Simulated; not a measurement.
## F_i (4-fold void) in BaSnF6 (R-3), charge −1

One charge state (−1) of a self-interstitial in BaSnF6 (R-3), run in a cell of 64 host atoms with 1 F put in.

Main program and level: unnamed code; plane-wave PAW DFT, PBEsol; relaxation and single points of a defect supercell at fixed charge in a uniform background.

## (1) Set-up

The cell holds 65 atoms: 8 Ba, 8 Sn and 49 F. Its edges and angles: a = 9.874 Å, b = 9.874 Å, c = 9.874 Å, α = 97.5°, β = 97.5°, γ = 97.5°. It derives from BaSnF6 (space group R-3). Nearest the centre at fractional (0.116, 0.167, 0.471): F65 at 0.00 Å, F16 at 1.90 Å, F3 at 1.94 Å, Ba9 at 1.96 Å, F12 at 1.99 Å, F37 at 2.23 Å, F6 at 2.28 Å, Sn2 at 2.84 Å. The cell carries charge −1.

As a file:

```xyz
65
Lattice="7.4210 4.2845 4.9054 -7.4210 4.2845 4.9054 0.0000 -8.5691 4.9054" Properties=species:S:1:pos:R:3 pbc="T T T"
Ba    0.0000    0.0000    0.0000
Sn    0.0000    0.0000    3.6791
F     0.3280   -1.5173    2.4463
F     1.1500    1.0427    2.4463
F     1.4780   -0.4746    4.9118
F    -1.1500   -1.0427    4.9118
F    -0.3280    1.5173    4.9118
F    -1.4780    0.4746    2.4463
Ba    0.0000   -4.2845    2.4527
Sn    0.0000   -4.2845    6.1318
F     0.3280   -5.8018    4.8990
F     1.1500   -3.2418    4.8990
F     1.4780   -4.7591    7.3646
F    -1.1500   -5.3272    7.3646
F    -0.3280   -2.7673    7.3646
F    -1.4780   -3.8100    4.8990
Ba   -3.7105    2.1423    2.4527
Sn   -3.7105    2.1423    6.1318
F    -3.3825    0.6250    4.8990
F    -2.5605    3.1850    4.8990
F    -2.2325    1.6677    7.3646
F    -4.8605    1.0996    7.3646
F    -4.0385    3.6596    7.3646
F    -5.1885    2.6168    4.8990
Ba   -3.7105   -2.1423    4.9054
Sn   -3.7105   -2.1423    8.5845
F    -3.3825   -3.6596    7.3518
F    -2.5605   -1.0996    7.3518
F    -2.2325   -2.6168    9.8173
F    -4.8605   -3.1850    9.8173
F    -4.0385   -0.6250    9.8173
F    -5.1885   -1.6677    7.3518
Ba    3.7105    2.1423    2.4527
Sn    3.7105    2.1423    6.1318
F     4.0385    0.6250    4.8990
F     4.8605    3.1850    4.8990
F     5.1885    1.6677    7.3646
F     2.5605    1.0996    7.3646
F     3.3825    3.6596    7.3646
F     2.2325    2.6168    4.8990
Ba    3.7105   -2.1423    4.9054
Sn    3.7105   -2.1423    8.5845
F     4.0385   -3.6596    7.3518
F     4.8605   -1.0996    7.3518
F     5.1885   -2.6168    9.8173
F     2.5605   -3.1850    9.8173
F     3.3825   -0.6250    9.8173
F     2.2325   -1.6677    7.3518
Ba    0.0000    4.2845    4.9054
Sn    0.0000    4.2845    8.5845
F     0.3280    2.7673    7.3518
F     1.1500    5.3272    7.3518
F     1.4780    3.8100    9.8173
F    -1.1500    3.2418    9.8173
F    -0.3280    5.8018    9.8173
F    -1.4780    4.7591    7.3518
Ba    0.0000    0.0000    7.3582
Sn    0.0000    0.0000   11.0372
F     0.3280   -1.5173    9.8045
F     1.1500    1.0427    9.8045
F     1.4780   -0.4746   12.2700
F    -1.1500   -1.0427   12.2700
F    -0.3280    1.5173   12.2700
F    -1.4780    0.4746    9.8045
F    -0.3833   -2.8184    3.6973
```

Screening for the image-charge correction: ε∞ = (2.44, 2.44, 2.55), ε0 = (10.54, 10.54, 10.08), from a response run on this crystal (DFPT, PBEsol) at that run's own cell.

The cell's shortest repeat is 9.9 Å.

## (2) Geometry, PBEsol

Each atom starts 0.05 Å or so off its site in a random direction. Forces are taken at one point at (¼, ¼, ¼). The cell holds 1 electron more than the neutral one, with a uniform background that keeps it neutral on the whole.

File qm1.relax/input.yaml:

```yaml
crystal:
  lattice:
    - [3.71051528, 2.14226698, 2.45272063]
    - [-3.71051528, 2.14226698, 2.45272063]
    - [0.0, -4.28453401, 2.45272058]
  atoms:
    - { symbol: Ba, position: [0.0, 0.0, 0.0] }
    - { symbol: Sn, position: [0.5, 0.5, 0.5] }
    - { symbol: F, position: [0.25862019, 0.17021854, 0.56854978] }
    - { symbol: F, position: [0.56854978, 0.25862019, 0.17021854] }
    - { symbol: F, position: [0.82978146, 0.43145022, 0.74137981] }
    - { symbol: F, position: [0.43145022, 0.74137981, 0.82978146] }
    - { symbol: F, position: [0.74137981, 0.82978146, 0.43145022] }
    - { symbol: F, position: [0.17021854, 0.56854978, 0.25862019] }
  supercell: [2, 2, 2]
  defects:
    - { interstitial: { symbol: F, position: [0.11578, 0.167432, 0.470505] } }
total_charge: -1
basis:
  ecutwfc: 420
  xc_grid: 2
hamiltonian:
  xc: pbesol
kpoints:
  mp_grid: { grid: [1, 1, 1], shift: [0.25, 0.25, 0.25] }
scf:
  occupations: { method: fixed }
  max_iter: 100
output:
  forces: true
  charged_corrections:
    epsilon: [2.44, 2.44, 2.55]
    static_epsilon: [10.54, 10.54, 10.08]
relax:
  f_tol: 0.02
  max_steps: 80
  random_displacement: { amplitude: 0.05, seed: 4569 }
checkpoint:
  write: "../qm1.relax.run"
  compress: false
  write_wavefunctions: true
  write_every: 100000
```

The run is started by

```
$ dft run input.yaml --threads 4 --pin off --max-ram 7536MiB --backend cpu --events-out ev --progress --plain --runs-dir out
```

Numbers of over 12 decimals in the logs are rounded to 6 here.

What it wrote:

```text
[... repeated set-up lines and file paths are left out, and long positions are rounded to six places ...]
Engine: dft, aarch64-unknown-linux-gnu
Pseudopotentials: kind: paw
Pseudopotential: Ba, paw, valence charge 10, recommended cutoff 420 eV (normal), Ba.paw
Pseudopotential: Sn, paw, valence charge 14, recommended cutoff 420 eV (normal), Sn.paw
Pseudopotential: F, paw, valence charge 7, recommended cutoff 420 eV (normal), F.paw
Functional definition: PBEsol
  exchange = pbesol_x
  correlation = pbesol_c
Crystal: 65 atoms, lattice volume = 935.830 Å³
Basis set: ecut = 420 eV, 18341 PW (Γ), exchange–correlation on 144×144×144 points (8 copies of the dense FFT grid, shifted against one another)
Bands: 333, of which v1, the nominal top of the filled ones, is band 268 counted from 1 (267 counted from 0)
Symmetry: 1 space group operations
k-points: 1
Non-local potential: Ba, projectors of the file, l = 0: 3, l = 1: 2, l = 2: 2, l = 3: 2
Non-local potential: Sn, projectors of the file, l = 0: 2, l = 1: 2, l = 2: 2, l = 3: 2
Non-local potential: F, projectors of the file, l = 0: 2, l = 1: 2, l = 2: 1
PAW form: soft (Blöchl's): semilocal exchange-correlation on the pseudo side does not see the compensation charge
PAW frozen core: Ba, regenerated for the run's functional, and the local potential with it (the file was generated under x = pbe(κ = 0.804, μ = 0.219515), c = pbe(β = 0.066725))
PAW frozen core: Sn, regenerated for the run's functional, and the local potential with it (the file was generated under x = pbe(κ = 0.804, μ = 0.219515), c = pbe(β = 0.066725))
PAW frozen core: F, regenerated for the run's functional, and the local potential with it (the file was generated under x = pbe(κ = 0.804, μ = 0.219515), c = pbe(β = 0.066725))
PAW one-centre angular grid: Ba, 194 points (default); XC on 64 Gauss nodes
PAW one-centre angular grid: Sn, 590 points (default); XC on 64 Gauss nodes
PAW one-centre angular grid: F, 110 points (default); XC on 64 Gauss nodes
Initial density: superposition of atomic densities (neutral atoms scaled as one to the charged cell's electrons: chi_scale 0, normalization atom), corrected by the library's trained network
Initial wavefunctions: pseudopotential atomic-orbital guess
Functional: x = pbesol(κ = 0.804, μ = 0.123457), c = pbesol(β = 0.046)
SCF iter   1: F=—  HF=-133771.720369 eV  |F-HF|=—  |Δ(HF+E_count)|=         —  Δρ=2.14e-2  dr2=3.26e0  ethr=1.77e-3  ⟨swp⟩=4.0  Hψ=1132  notcnv=0  defer=60
preconditioner: auto → Resta (q_TF=auto, 2.486 Å⁻¹)  ε∞=3.4  [insulator: Δε(μ)=2.825 eV  Ē_g=18.289 eV  n_scr=230 (ndim 8)  ℏωp=28.1 eV  f_vac=0.067  ε∞_Penn≈3.4]
SCF iter   2: F=—  HF=-133770.781433 eV  |F-HF|=—  |Δ(HF+E_count)|=   9.39e-1  Δρ=6.08e-3  dr2=2.40e-1  ethr=6.08e-4  ⟨swp⟩=3.0  Hψ=540  notcnv=0  defer=58
SCF iter   3: F=—  HF=-133770.720557 eV  |F-HF|=—  |Δ(HF+E_count)|=   6.09e-2  Δρ=2.42e-3  dr2=8.48e-2  ethr=4.49e-5  ⟨swp⟩=2.0  Hψ=621  notcnv=0  defer=63
SCF iter   4: F=—  HF=-133770.701341 eV  |F-HF|=—  |Δ(HF+E_count)|=   1.92e-2  Δρ=2.02e-3  dr2=2.62e-2  ethr=1.58e-5  ⟨swp⟩=2.0  Hψ=450  notcnv=0  defer=63
SCF iter   5: F=—  HF=-133770.693116 eV  |F-HF|=—  |Δ(HF+E_count)|=   8.23e-3  Δρ=3.43e-4  dr2=1.62e-3  ethr=4.89e-6  ⟨swp⟩=2.0  Hψ=621  notcnv=0  defer=63
SCF iter   6: F=—  HF=-133770.693265 eV  |F-HF|=—  |Δ(HF+E_count)|=   1.49e-4  Δρ=1.03e-4  dr2=1.30e-4  ethr=3.02e-7  ⟨swp⟩=2.0  Hψ=537  notcnv=0  defer=60
SCF iter   7: F=—  HF=-133770.693299 eV  |F-HF|=—  |Δ(HF+E_count)|=   3.38e-5  Δρ=5.89e-5  dr2=2.24e-5  ethr=2.43e-8  ⟨swp⟩=2.0  Hψ=537  notcnv=0  defer=62
SCF iter   8: F=-133770.693298 eV  HF=-133770.693297 eV  |F-HF|=6.37e-8  |Δ(HF+E_count)|=   1.33e-6  Δρ=1.90e-5  dr2=2.42e-6  ethr=1.87e-9  ⟨swp⟩=5.0  Hψ=1023  notcnv=0
SCF 1 converged in 8 iterations: F = -133770.693298 eV  dr2 = 2.42e-6
  greatest PAW one-centre occupation: 0.998 electrons in one spin orbital (limit 2), on the Sn atom at site 57 (counted from 0), in its partial waves of l = 2
relax step   1: F+E_penalty+E_count = -133770.69329753 eV  Δ(F+E_penalty+E_count) = +0.000e0 eV  max|allowed force component| = 3.687e0 eV/Å  Δτ_max = 0.0000 Å  (8 SCF iters, dr2 threshold 1.00e-5 eV, accepted)
[... the SCF cycles and remarks between the steps are left out from here to the last step ...]
relax step   2: F+E_penalty+E_count = -133773.60949961 eV  Δ(F+E_penalty+E_count) = -2.916e0 eV  max|allowed force component| = 1.761e0 eV/Å  Δτ_max = 0.1950 Å  (6 SCF iters, dr2 threshold 1.00e-4 eV, accepted)
relax step   3: F+E_penalty+E_count = -133774.97417105 eV  Δ(F+E_penalty+E_count) = -1.365e0 eV  max|allowed force component| = 9.854e-1 eV/Å  Δτ_max = 0.1950 Å  (6 SCF iters, dr2 threshold 1.00e-4 eV, accepted)
relax step   4: F+E_penalty+E_count = -133775.52146348 eV  Δ(F+E_penalty+E_count) = -5.473e-1 eV  max|allowed force component| = 8.251e-1 eV/Å  Δτ_max = 0.1930 Å  (7 SCF iters, dr2 threshold 1.00e-4 eV, accepted)
relax step   5: F+E_penalty+E_count = -133775.80078519 eV  Δ(F+E_penalty+E_count) = -2.793e-1 eV  max|allowed force component| = 4.306e-1 eV/Å  Δτ_max = 0.2000 Å  (6 SCF iters, dr2 threshold 1.00e-4 eV, accepted)
relax step   6: F+E_penalty+E_count = -133775.88317689 eV  Δ(F+E_penalty+E_count) = -8.239e-2 eV  max|allowed force component| = 1.343e-1 eV/Å  Δτ_max = 0.1783 Å  (6 SCF iters, dr2 threshold 5.05e-5 eV, accepted)
relax step   7: F+E_penalty+E_count = -133775.89899820 eV  Δ(F+E_penalty+E_count) = -1.582e-2 eV  max|allowed force component| = 3.894e-2 eV/Å  Δτ_max = 0.1628 Å  (7 SCF iters, dr2 threshold 1.76e-6 eV, accepted)
relax step   8: F+E_penalty+E_count = -133775.89857893 eV  Δ(F+E_penalty+E_count) = +4.193e-4 eV  max|allowed force component| = 1.898e-1 eV/Å  Δτ_max = 0.1951 Å  (9 SCF iters, rejected (line search))
relax step   9: F+E_penalty+E_count = -133775.90498779 eV  Δ(F+E_penalty+E_count) = -5.990e-3 eV  max|allowed force component| = 2.644e-2 eV/Å  Δτ_max = 0.0928 Å  (8 SCF iters, accepted)
relax step  10: F+E_penalty+E_count = -133775.90722661 eV  Δ(F+E_penalty+E_count) = -2.239e-3 eV  max|allowed force component| = 5.576e-2 eV/Å  Δτ_max = 0.0975 Å  (8 SCF iters, accepted)
relax step  11: F+E_penalty+E_count = -133775.90862483 eV  Δ(F+E_penalty+E_count) = -1.398e-3 eV  max|allowed force component| = 3.674e-2 eV/Å  Δτ_max = 0.0293 Å  (6 SCF iters, dr2 threshold 1.43e-6 eV, accepted)
relax step  12: F+E_penalty+E_count = -133775.91010393 eV  Δ(F+E_penalty+E_count) = -1.479e-3 eV  max|allowed force component| = 1.011e-2 eV/Å  Δτ_max = 0.0305 Å  (6 SCF iters, dr2 threshold 5.86e-7 eV, accepted)
iter 1 solved again at ethr=4.92e-11 eV; its pass at ethr=3.10e-3 eV (dr2=2.64e-7 eV) is discarded
SCF iter   1: F=—  HF=-133775.910078 eV  |F-HF|=—  |Δ(HF+E_count)|=         —  Δρ=6.04e-6  dr2=2.64e-7  ethr=4.92e-11  ⟨swp⟩=1.0  Hψ=820  notcnv=0  defer=57
SCF iter   2: F=-133775.910104 eV  HF=-133775.910104 eV  |F-HF|=1.74e-8  |Δ(HF+E_count)|=   2.61e-5  Δρ=2.37e-6  dr2=6.38e-8  ethr=1.87e-11  ⟨swp⟩=3.0  Hψ=1261  notcnv=0
SCF 13 converged in 2 iterations: F = -133775.910104 eV  dr2 = 6.38e-8
relax step  13: F+E_penalty+E_count = -133775.91010402 eV  Δ(F+E_penalty+E_count) = -9.703e-8 eV  max|allowed force component| = 1.017e-2 eV/Å  Δτ_max = 0.0000 Å  (2 SCF iters, accepted)
NSCF: frozen V_eff on 1 k-points
the band table was solved once a step of the walk had ended and its energy, with any forces and stress, was formed, with the checks that follow a solve (1473 applications of the Hamiltonian). They found nothing against the state; [...]
SCF converged after 2 iterations
Free energy (F): -133775.910104 eV
Harris-Foulkes:  -133775.910104 eV  (|F-HF|=1.74e-8)
Internal energy: -133775.910104 eV  (E = F + TS)
E sigma→0 (E₀):  -133775.910104 eV
Fermi energy:    4.633168 eV
--- Per-component energies (eV) ---
  E_band       = -2776.177981
  E_kinetic    = 12981.343970
  E_local      = -40630.122889  (includes V_loc(G=0)·N_el)
  E_nonlocal   = 3866.259605
  E_hartree    = 17170.623893
  E_xc         = -8202.717035
  E_vxc        = -6812.278522  (∫ρ·V_xc dr)
  E_paw        = -83240.092425  (= ΣΔE_a)
  E_vpaw       = -6522.726971  (= ΣTr[D̂ρ^β])
  E_aug_tail   = 0.099316  (compensation charges beyond the density's cutoff)
  E_ewald      = -35726.874412
  E_core_change = 5.569872  (= ΣΔE_core)
  E_smearing   = -0.000000  (= −TS)
  E_closure    = 0.000000  (closes the sum)
  E_deformation_potential = -14.491096  (in the stress; not in F)
  Σ components = -133775.910104   (vs F -133775.910104, Δ=0.00e0)
--- Forces (eV/Å), atoms counted from 1 ---
  atom   1  Ba     0.00335982     0.00273699     0.00153143
  atom   2  Sn     0.00944896     0.00320118    -0.01016758
  atom   3  F     -0.00271243     0.00155399     0.00413153
  [... 2 atoms left out ...]
  atom   6  F      0.00224839     0.00140809     0.00112345
  [... 2 atoms left out ...]
  atom   9  Ba     0.00075595    -0.00457067     0.00140022
  atom  10  Sn     0.00077033    -0.00229141    -0.00453223
  [... 1 atom left out ...]
  atom  12  F     -0.00238054     0.00050623     0.00150523
  [... 3 atoms left out ...]
  atom  16  F     -0.00169176     0.00235551     0.00177859
  [... 5 atoms left out ...]
  atom  22  F     -0.00162686    -0.00260310    -0.00096461
  [... 14 atoms left out ...]
  atom  37  F      0.00094984    -0.00182692     0.00028271
  [... 27 atoms left out ...]
  atom  65  F     -0.00102589     0.00614562     0.00180025
  max |Σ_I F_I| component: 1.09e-4 eV/Å
--- Charged-cell corrections in eV (Makov–Payne, q = -1.000 e, ε = [10.540, 10.540, 10.080]) ---
  F (periodic)     = -133775.910104  (uncorrected; the corrections below are reported, never added to it)
  E_corr1          = +0.201651  (monopole, q²α_M/2ε̄L, of the cell on which ε is isotropic)
  F Makov-Payne    = -133775.708453  (F + E_corr1; no measured alignment; for a localised charge, not one spread in a band: unchecked)
  no potential alignment in this run, which stands beside a crystal: run the host's input off dft write-host-input, and read the two finished runs by dft place-levels (neither reads a slab, a wire or a sheet, whose cell leaves a vacuum)
--- Band table (eV) ---
  k-point 0: bands = ["-19.6440", "-19.6148", "-19.6038", "-19.5204", [... 325 left out ...] "15.1115", "15.2223", "15.2868", "15.3874"]
--- Relaxed structure (13 steps of the walk, 12 accepted, 0 SCFs on fresh bases) ---
  F+E_penalty+E_count = -133775.91010402 eV   max|allowed force component| = 1.017e-2 eV/Å
  atoms:
    - { symbol: Ba, position: [-0.016495, -0.005239, -0.013469] }
    - { symbol: Sn, position: [0.246202, 0.234241, 0.258450] }
    - { symbol: F, position: [0.155446, 0.032065, 0.191627] }
    [... 2 atoms left out ...]
    - { symbol: F, position: [0.226973, 0.401196, 0.404719] }
    [... 2 atoms left out ...]
    - { symbol: Ba, position: [-0.004237, -0.001276, 0.507335] }
    - { symbol: Sn, position: [0.254253, 0.251921, 0.756547] }
    [... 1 atom left out ...]
    - { symbol: F, position: [0.306430, 0.121186, 0.612747] }
    [... 3 atoms left out ...]
    - { symbol: F, position: [0.086979, 0.286536, 0.641025] }
    [... 5 atoms left out ...]
    - { symbol: F, position: [0.209196, 0.878980, 0.411229] }
    [... 14 atoms left out ...]
    - { symbol: F, position: [0.904695, 0.214402, 0.380391] }
    [... 27 atoms left out ...]
    - { symbol: F, position: [0.148160, 0.162353, 0.406085] }
```

Wall time 3.4 min (4 threads of Arm Neoverse V1, shared host); peak memory 2 GiB.

The steps of the relaxation:

| step | energy less that of the first step (eV) | largest force component (eV/Å) |
| --- | --- | --- |
| 1 | 0.0000 | 3.6870 |
| 2 | -2.9162 | 1.7610 |
| 3 | -4.2809 | 0.9854 |
| 4 | -4.8282 | 0.8251 |
| 5 | -5.1075 | 0.4306 |
| 6 | -5.1899 | 0.1343 |
| 7 | -5.2057 | 0.0389 |
| 8 | -5.2053 | 0.1898 |
| 9 | -5.2117 | 0.0264 |
| 10 | -5.2139 | 0.0558 |
| 11 | -5.2153 | 0.0367 |
| 12 | -5.2168 | 0.0101 |
| 13 | -5.2168 | 0.0102 |

Relaxation step 8 was tried and not accepted.

The atoms that moved most (Å, from the sites as typed, ahead of the random displacement, the mean shift of all atoms taken out):

| atom | dx | dy | dz | length |
| --- | --- | --- | --- | --- |
| F3 | 0.584 | 0.682 | -0.590 | 1.074 |
| F65 | 0.274 | 0.673 | -0.186 | 0.750 |
| F4 | 0.081 | 0.286 | 0.424 | 0.518 |
| F12 | 0.221 | -0.173 | 0.201 | 0.345 |
| F6 | -0.147 | 0.270 | 0.151 | 0.342 |
| F24 | 0.046 | 0.004 | -0.195 | 0.200 |
| Ba1 | -0.088 | 0.026 | -0.177 | 0.199 |
| Sn2 | 0.085 | -0.153 | -0.058 | 0.184 |

The largest force component ends at 0.0102 eV/Å, within the tolerance of 0.02 eV/Å. The energy fell by 5.22 eV, counted from the randomly displaced start.

Neighbours of F65 at the end:

| atom | distance (Å) |
| --- | --- |
| Sn2 | 2.006 |
| F3 | 2.345 |
| F6 | 2.388 |
| Ba9 | 2.460 |
| F37 | 2.511 |
| F12 | 2.515 |
| F16 | 2.658 |
| F5 | 2.691 |

[end of part 1 of 2]

[Logs are printed without paths, hosts, clocks, repeated set-up lines and the standing remarks that a program may print on its own settings, such as how far it seeks lower states.]

[Hosts, paths, dates, database ids (printed as entryN), source tags and the programs' standing remarks are cut or masked in the printed files.]

[A defect's name tells the site on which it was built; relaxed atoms can leave that site.]

[For some hosts the program warned that the k-mesh of the response run may be too coarse for force constants and the static dielectric constant; such warnings are not shown here.]
